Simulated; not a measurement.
# Formation energy and levels of the hydrogen interstitial H_i (bond centre, by N) in Al3GaN4 (Pm)

Wanted: the transition levels of a hydrogen interstitial in Al3GaN4 (Pm), from a cell of 96 host atoms with 1 H put in.

Calculated with an electronic-structure code; place-levels on PBEsol runs: charge-transition levels and formation energies with image-charge correction and potential alignment at the atomic sites.

Most raw output is cut from this account.

## (1) The structure

The cell holds 97 atoms: 36 Al, 12 Ga, 48 N and 1 H. Cell: a = 10.087 Å, b = 9.390 Å, c = 10.836 Å, α = 90.0°, β = 90.0°, γ = 90.0°. It derives from Al3GaN4 (space group Pm). Nearest the centre at fractional (0.531, 0.500, 0.501): H97 at 0.00 Å, N78 at 0.95 Å, Al66 at 0.95 Å, N23 at 2.37 Å, Al73 at 2.39 Å, Al91 at 2.40 Å, Al75 at 2.40 Å, N85 at 2.41 Å.

Screening for the image-charge correction: ε∞ = (4.99, 4.79, 4.80), ε0 = (9.98, 8.63, 8.67), from a response run on this crystal (DFPT, PBEsol) at that run's own cell.

The cell's shortest repeat is 9.4 Å.

## (2) What was run first

Levels follow from differences of total energies between charge states, each relaxed by itself.

Each atom starts 0.05 Å or so off its site in a random direction: a symmetric start keeps its symmetry, and would miss off-centre moves and Jahn–Teller distortions. Forces are taken at one point at (¼, ¼, ¼). The cell holds 1 electron more than the neutral one, with a uniform background that keeps it neutral on the whole.

The sampling was tested on the host first: at the k-points planned (1x1x1 shifted 0.25 0.25 0.25) its energy lies 0.000 eV an atom from the dense-mesh value, under the bound of 0.02 eV set for this test; that bounds the host's error, not the defect's.

One of the inputs; charge, spin and start change from state to state.

File qm1.relax/input.yaml:

```yaml
crystal:
  lattice:
    - [5.04346018, 0.0, 0.00012639]
    - [0.0, 3.13005226, 0.0]
    - [-0.00322408, 0.0, 5.41800952]
  atoms:
    - { symbol: Al, position: [0.50022857, 0.5, 0.16733093] }
    - { symbol: Al, position: [0.00091951, 0.5, 0.83480524] }
    - { symbol: Al, position: [0.00108727, 0.0, 0.33169215] }
    - { symbol: Ga, position: [0.49941951, 0.0, 0.66620202] }
    - { symbol: "N", position: [0.11117457, 0.0, 0.66632662] }
    - { symbol: "N", position: [0.12245535, 0.5, 0.16715505] }
    - { symbol: "N", position: [0.6251239, 0.5, 0.84019356] }
    - { symbol: "N", position: [0.62319033, 0.0, 0.32629544] }
  supercell: [2, 3, 2]
  defects:
    - { interstitial: { symbol: H, position: [0.530838, 0.5, 0.500535] } }
total_charge: -1
basis:
  ecutwfc: 420
  xc_grid: 2
hamiltonian:
  xc: pbesol
kpoints:
  mp_grid: { grid: [1, 1, 1], shift: [0.25, 0.25, 0.25] }
scf:
  occupations: { method: fixed }
  max_iter: 100
output:
  forces: true
  charged_corrections: { epsilon: [4.99, 4.79, 4.8], static_epsilon: [9.98, 8.63, 8.67] }
relax:
  f_tol: 0.02
  max_steps: 80
  random_displacement: { amplitude: 0.05, seed: 7165 }
checkpoint:
  write: "../qm1.relax.run"
  compress: false
  write_wavefunctions: true
  write_every: 100000
```

On the command line:

```console
$ dft run input.yaml --threads 4 --pin off --max-ram 7536MiB --backend cpu --events-out ev --progress --plain --runs-dir out
```

Defect states can disperse in a cell of this size, so the energy is taken again at a 2×2×2 shifted mesh, on the relaxed structure.

The run of this state that the levels use, under PBEsol:

File qm1.point/input.yaml:

```yaml
crystal:
  checkpoint: "../qm1.relax.run"
  host: checkpoint
total_charge: -1
basis:
  ecutwfc: 420
  xc_grid: 2
hamiltonian:
  xc: pbesol
kpoints:
  mp_grid: { grid: [2, 2, 2], shift: [0.5, 0.5, 0.5] }
scf:
  occupations: { method: fermi_dirac, width: 0.01 }
  max_iter: 100
output:
  forces: true
  eigenvalues: true
  charged_corrections:
    epsilon: [4.99, 4.79, 4.8]
    static_epsilon: [9.98, 8.63, 8.67]
    defect_position: [0.530838, 0.5, 0.500535]
  eigenstates: { localisation: true }
  populations: true
  band_densities: [{ bands: [v1, v1] }, { bands: [c1, c1] }]
  write_density: true
  write_potential: true
  volumetric_format: npy
  elf: true
checkpoint:
  read: "../qm1.relax.run"
  write: "../qm1.point.run"
  compress: false
  write_wavefunctions: false
  write_every: 100000
```

Relaxations under PBEsol at one point at (¼, ¼, ¼); times on 4 threads of Arm Neoverse V1, shared host:

```csv
charge,moment (μB),occupations,outcome,steps,largest displacement against the far atoms (Å),time
−1,0,fixed,converged,25,1.82,6.8 min
0,1,fixed,converged,11,0.58,6.7 min
+1,0,fixed,converged,11,1.18,3.3 min
```

Single points under PBEsol at a 2×2×2 shifted mesh; times on 4 threads of Arm Neoverse V1, shared host:

```csv
charge,moment (μB),occupations,outcome,time
−1,0,fermi-dirac,converged,2.5 min
0,1,fermi-dirac,converged,6.5 min
+1,0,fermi-dirac,converged,2.5 min
```

Distances (Å) from H97 to the nearest atoms after relaxation with PBEsol:

```csv
charge,moment (μB),1.,2.,3.,4.,5.,6.
−1,0,Al 1.76,Al 1.78,Al 1.78,N 2.24,N 2.25,N 2.25
0,1,N 1.11,Al 1.77,Al 2.22,Al 2.25,Al 2.31,N 2.79
+1,0,N 1.05,Al 1.98,Al 2.01,Al 2.03,Al 2.11,N 2.20
```

## (3) Levels against the band edges, PBEsol

A charged cell interacts with its images and the background, and its potential has another zero than the host's. place-levels removes the first by a point-charge model, screened by the static dielectric constant since the ions have relaxed around the charge, and the second by comparing potentials at atoms far from the defect.

The host is a run of the defect-free crystal in the same cutoffs, grids and k-points, so that basis and sampling errors cancel in part in the differences. Its band edges come from a run of the primitive cell that searches the zone for them. The host is run in a cell of 48 atoms on a matching mesh. Chemical potentials are energies per atom of H (H2 molecule), run with the same functional and cutoff.

File levels.point.yaml:

```yaml
host:
  run: host.point.run
  levels_from: { run: edges.point.run }
states: [qm1.point.run, q0_M1.point.run, qp1.point.run]
geometry_from:
  qm1.point.run: qm1.relax.run
  q0_M1.point.run: q0_M1.relax.run
  qp1.point.run: qp1.relax.run
  host.point.run: host.relax.run
chemical_potentials:
  H:
    energy: -15.609288
    dataset: "<sha256 of the dataset>"
epsilon: [4.99, 4.79, 4.8]
static_epsilon: [9.98, 8.63, 8.67]
vertical:
  - { from: qm1.point.run, to: qm1.point_neutral.run }
  - { from: qp1.point.run, to: qp1.point_neutral.run }
```

On the command line:

```console
$ dft place-levels levels.point.yaml -- --threads 4 --pin off --max-ram 7536MiB
```

The job ended after 0.4 s (4 threads of Arm Neoverse V1, shared host).

Levels between the charges placed, in eV above the valence top:

```csv
,gap (eV),(+1/0),(0/−1)
PBEsol,3.48,3.80,0.47
```

Corrections by state:

```csv
charge,moment (μB),image terms and alignment (eV),band filling (eV),ε used,"over the lowest of its charge, as the program ranks them, band filling apart (eV)"
+1,0.0,0.238,-,"principal values (8.63, 8.67, 9.98)",0.000
0,1.0,0.000,-,-,0.000
−1,0.0,0.177,-,"principal values (8.63, 8.67, 9.98)",0.000
```

The charged structures listed were also run neutral, and place-levels reads from each pair, by the potential or the spins, how wide the charge is by which they differ; that can be the carrier of either run.

```csv
charge,rms radius (Å),spread where it is widest against the cell (Å),wide from (Å),reading
+1,6.7,4.03,1.75,wide
−1,2.5,1.42,1.63,narrow
```

The neutral runs of these pairs need not share the spin of the lowest neutral state, and very wide values only mean spread over the cell.

From the program's caveats on the states, each cut to its opening words:

- charge +1: it parts from the run at its places by a charge that spreads by about 4 Å along one vector (1.7 Å or more is wide), by its potential at epsilon [4.99, 4.79, [...]
- charge 0 (1 μB): its displacements don't fall off away from the defect: farther atoms stand 0.013 Å off the host's places
- charge −1: how wide its charge is, is not read beside other atoms or cores, and a band state would take no correction

Chemical potentials of the elements' reference phases, run alike. Formation energies (elemental references), with the Fermi level at the valence top and at the conduction bottom (gap 3.48 eV):

```csv
charge,at valence top (eV),at conduction bottom (eV),correction included (eV)
+1,-0.11,3.37,0.24
0,3.69,3.69,0.00
−1,4.15,0.68,0.18
```

(Fermi level (eV), lowest formation energy (eV)): (0.00, -0.11), (0.32, 0.21), (0.63, 0.52), (0.95, 0.84), (1.26, 1.15), (1.58, 1.47), (1.90, 1.79), (2.21, 1.94), (2.53, 1.63), (2.85, 1.31), (3.16, 0.99), (3.48, 0.68)

## (4) Effect of the sampling

The relaxations' own energies give the levels at their sampling, for comparison.

File levels.relax_mesh.yaml:

```yaml
host:
  run: host.relax.run
  levels_from: { run: edges.relax.run }
states: [qm1.relax.run, q0_M1.relax.run, qp1.relax.run]
chemical_potentials:
  H:
    energy: -15.609288
    dataset: "<sha256 of the dataset>"
```

On the command line:

```console
$ dft place-levels levels.relax_mesh.yaml -- --threads 4 --pin off --max-ram 7536MiB
```

It took 0.15 s on 4 threads.

Levels between neighbouring charges, in eV above the valence top:

```csv
,gap (eV),(+1/0),(0/−1)
"one point at (¼, ¼, ¼)",3.48,3.80,0.46
a 2×2×2 shifted mesh,3.48,3.80,0.47
```

Going from one point at (¼, ¼, ¼) to a 2×2×2 shifted mesh moves the levels that carry no band-filling term by up to 0.01 eV and formation energies against the elements by up to 0.01 eV.

## (5) Placing the levels, r2SCAN

r2SCAN on the same structure is run to see how far the result rests on the functional, though not on the errors that semilocal functionals share; the sampling changes too, to one point at (¼, ¼, ¼), so differences hold both changes.

File qm1.r2scan/input.yaml:

```yaml
crystal:
  checkpoint: "../qm1.relax.run"
  host: checkpoint
total_charge: -1
basis:
  ecutwfc: 500
  xc_grid: 2
hamiltonian:
  xc: r2scan
kpoints:
  mp_grid: { grid: [1, 1, 1], shift: [0.25, 0.25, 0.25] }
scf:
  occupations: { method: fermi_dirac, width: 0.01 }
  max_iter: 100
output:
  forces: true
  eigenvalues: true
  charged_corrections:
    epsilon: [4.99, 4.79, 4.8]
    static_epsilon: [9.98, 8.63, 8.67]
    defect_position: [0.530838, 0.5, 0.500535]
checkpoint:
  write: "../qm1.r2scan.run"
  compress: false
  write_wavefunctions: false
  write_every: 100000
```

Run time: 47 s. Hardware: 4 threads; peak memory 2.7 GiB; 3 min of CPU time.

File levels.r2scan.yaml:

```yaml
host:
  run: host.r2scan.run
  levels_from: { run: edges.r2scan.run }
states: [qm1.r2scan.run, q0_M1.r2scan.run, qp1.r2scan.run]
geometry_from:
  qm1.r2scan.run: qm1.relax.run
  q0_M1.r2scan.run: q0_M1.relax.run
  qp1.r2scan.run: qp1.relax.run
  host.r2scan.run: host.relax.run
chemical_potentials:
  H:
    energy: -15.945667
    dataset: "<sha256 of the dataset>"
```

On the command line:

```console
$ dft place-levels levels.r2scan.yaml -- --threads 4 --pin off --max-ram 7536MiB
```

Wall time 0.05 s (4 threads).

The input was rejected at the start.

The program's message: “Error: geometry_from (host.relax.run): name the neutral relaxation on whose last places the host stands, to 0.0002 Å”

## (6) Another choice

In this try the input is made faulty on purpose, to show what that does.

Another version of the file is tried.

levels.try0.yaml is levels.point.yaml with these lines changed:

```diff
-  run: host.point.run
+  run: qm1.point.run
```

On the command line:

```console
$ dft place-levels levels.try0.yaml -- --threads 4 --pin off --max-ram 7536MiB
```

Elapsed: 0.01 s, on 4 threads of Arm Neoverse V1, shared host.

The change: a defect cell named as host.

The command refused this file.

## (7) Summary of results

```yaml
gap_of_the_host: 3.48 eV (PBEsol)
level_plus_1_over_0: 3.80 eV above the valence top, past the conduction bottom, not a change between lowest states
level_0_minus_1: 0.47 eV above the valence top, not a change between lowest states
level_plus_1_minus_1: 2.13 eV above the valence top
lowest_of_the_charges_placed_just_above_the_valence_top_0p02_ev: +1
lowest_of_the_charges_placed_just_below_the_conduction_bottom_0p02_ev: −1
lowest_formation_energy_at_mid_gap_of_the_charges_run_elemental_references: 1.63 eV
standing_of_these_levels: doubtful, see below
```

What this shows: Of the charges placed (−1, 0 and +1), the lowest changes at 2.13 eV (+1/−1) above the valence top, in a gap of 3.48 eV. A neutral run at a charged structure lies 0.41 eV below the neutral state placed. Unless it holds a band carrier, charge 0 isn't at its lowest here, and with that energy the steps would read (+1/0) 3.39 eV and (0/−1) 0.87 eV, which can change which charges are lowest. (+1/−1) passes over charge 0, which lies 1.67 eV above the two there; a lower structure or spin state of it, if missed, would change that. Charges above +1 and below −1 were not placed, so these runs say nothing of levels that involve them. States placed: +1 at 0 μB; 0 at 1 μB; −1 at 0 μB. Other spin states or structures, where not listed, weren't placed. At charge −1 and +1 the atom put in ends up to 1.8 Å from its starting place, so the name tells the start alone and the levels can join different sites. H is taken at its element; compounds, which aren't counted here, bound the chemical potentials and would shift these formation energies. Going from one point at (¼, ¼, ¼) to a 2×2×2 shifted mesh moves the levels that carry no band-filling term by up to 0.01 eV and formation energies against the elements by up to 0.01 eV. Limits: PBEsol makes the gap too small and tends to spread out bound carriers; where a gas molecule sets a chemical potential or the host's formation energy, its binding is uncorrected.

[Logs are printed without paths, hosts, clocks, repeated set-up lines and the standing remarks that a program may print on its own settings, such as how far it seeks lower states.]

[Hosts, paths, dates, database ids (printed as entryN), source tags and the programs' standing remarks are cut or masked in the printed files.]

[Where a table of states has a column of steps, it counts the stored structures, which are thinned; the runs took as many ionic steps or more.]

[A defect's name tells the site on which it was built; relaxed atoms can leave that site.]

[For some hosts the program warned that the k-mesh of the response run may be too coarse for force constants and the static dielectric constant; such warnings are not shown here.]
